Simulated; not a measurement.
## Os (P6_3/mmc, 2 atoms in the cell): stress along the axis against strain, fitted and tested on a withheld row

System: Os (P6_3/mmc, 2 atoms in the cell), 2 Os in the cell. From the study “Os (P6_3/mmc, 2 atoms in the cell) under uniaxial strain along c”.

Method: DFT PBEsol, scalar-relativistic, plane waves, PAW; PAW set soft_1. Settings shared by all rows: cutoff 420 eV. Spin-orbit coupling is left out, which can matter for the heavy elements here. The PAW files were made for PBE; the program adapts parts of them to the functional of the run, but their partial waves stay those of PBE, an approximation that was not tested in this session. Only the zone centre was solved, so an instability at another wavevector cannot show here.

Stress is positive in compression; energies are extrapolated to zero smearing, and E0 is that at rest; the edges not held and the atoms are relaxed in each cell; all runs use 18×18×12 k points and Methfessel-Paxton smearing of 0.2 eV.

Computed values, one withheld:

| strain (%) | stress along the axis (GPa) |
| --- | --- |
| -4 | 32.70 |
| -3 | 23.98 |
| -2 | ? |
| -1 | 7.71 |
| 0 | 0.00 |
| 1 | -7.54 |
| 2 | -14.87 |
| 3 | -21.82 |
| 4 | -28.26 |

Choose a law, fit it, and give the withheld stress along the axis (strain = -2 %).

**Law.** Hooke's law makes the stress proportional to the strain at first, and higher-order elasticity bends the line, so a cubic is fitted; stress is positive in compression. In symbols, σ = c0 + c1 x + c2 x² + c3 x³, x in %, with stress along the axis in GPa.

**Fit.** Least squares on 8 rows gives c0 = -0.080027, c1 = -7.6576, c2 = 0.13994 and c3 = 0.0023636.

| strain (%) | computed | fit | computed − fit |
| --- | --- | --- | --- |
| -4 | 32.70 | 32.638 | 0.062 |
| -3 | 23.98 | 24.088 | -0.108 |
| -1 | 7.71 | 7.715 | -0.005 |
| 0 | 0.00 | -0.080 | 0.080 |
| 1 | -7.54 | -7.595 | 0.055 |
| 2 | -14.87 | -14.817 | -0.053 |
| 3 | -21.82 | -21.730 | -0.090 |
| 4 | -28.26 | -28.320 | 0.060 |

The slope at zero strain gives a Young’s modulus of −100 c1 = 766 GPa along c.

**Prediction.** At strain = -2 % the law predicts 15.776 GPa. The computed value is 15.65 GPa, 0.126 below the prediction (0.8 % of it). The row lies between fitted rows, so this is an interpolation. The miss is 1.8 times the rms residual of the fit, 0.070.

Wall times in the study that this comes from, which may hold more runs than are used here (PBEsol, Os, 2 atoms, cutoff 420 eV), all on 4 threads of Arm Neoverse V2, shared host:

| run | k-mesh | runs | wall time |
| --- | --- | --- | --- |
| cell relaxation | 18×18×10 | 1 | 6.8 s |
| cell relaxation | 18×18×12 | 9 | 5.7 to 16 s each |
| DFPT phonons | 18×18×12 | 9 | 19 to 20 s each |

[Hosts, paths, dates, database ids (printed as entryN), source tags and the programs' standing remarks are cut or masked in the printed files.]
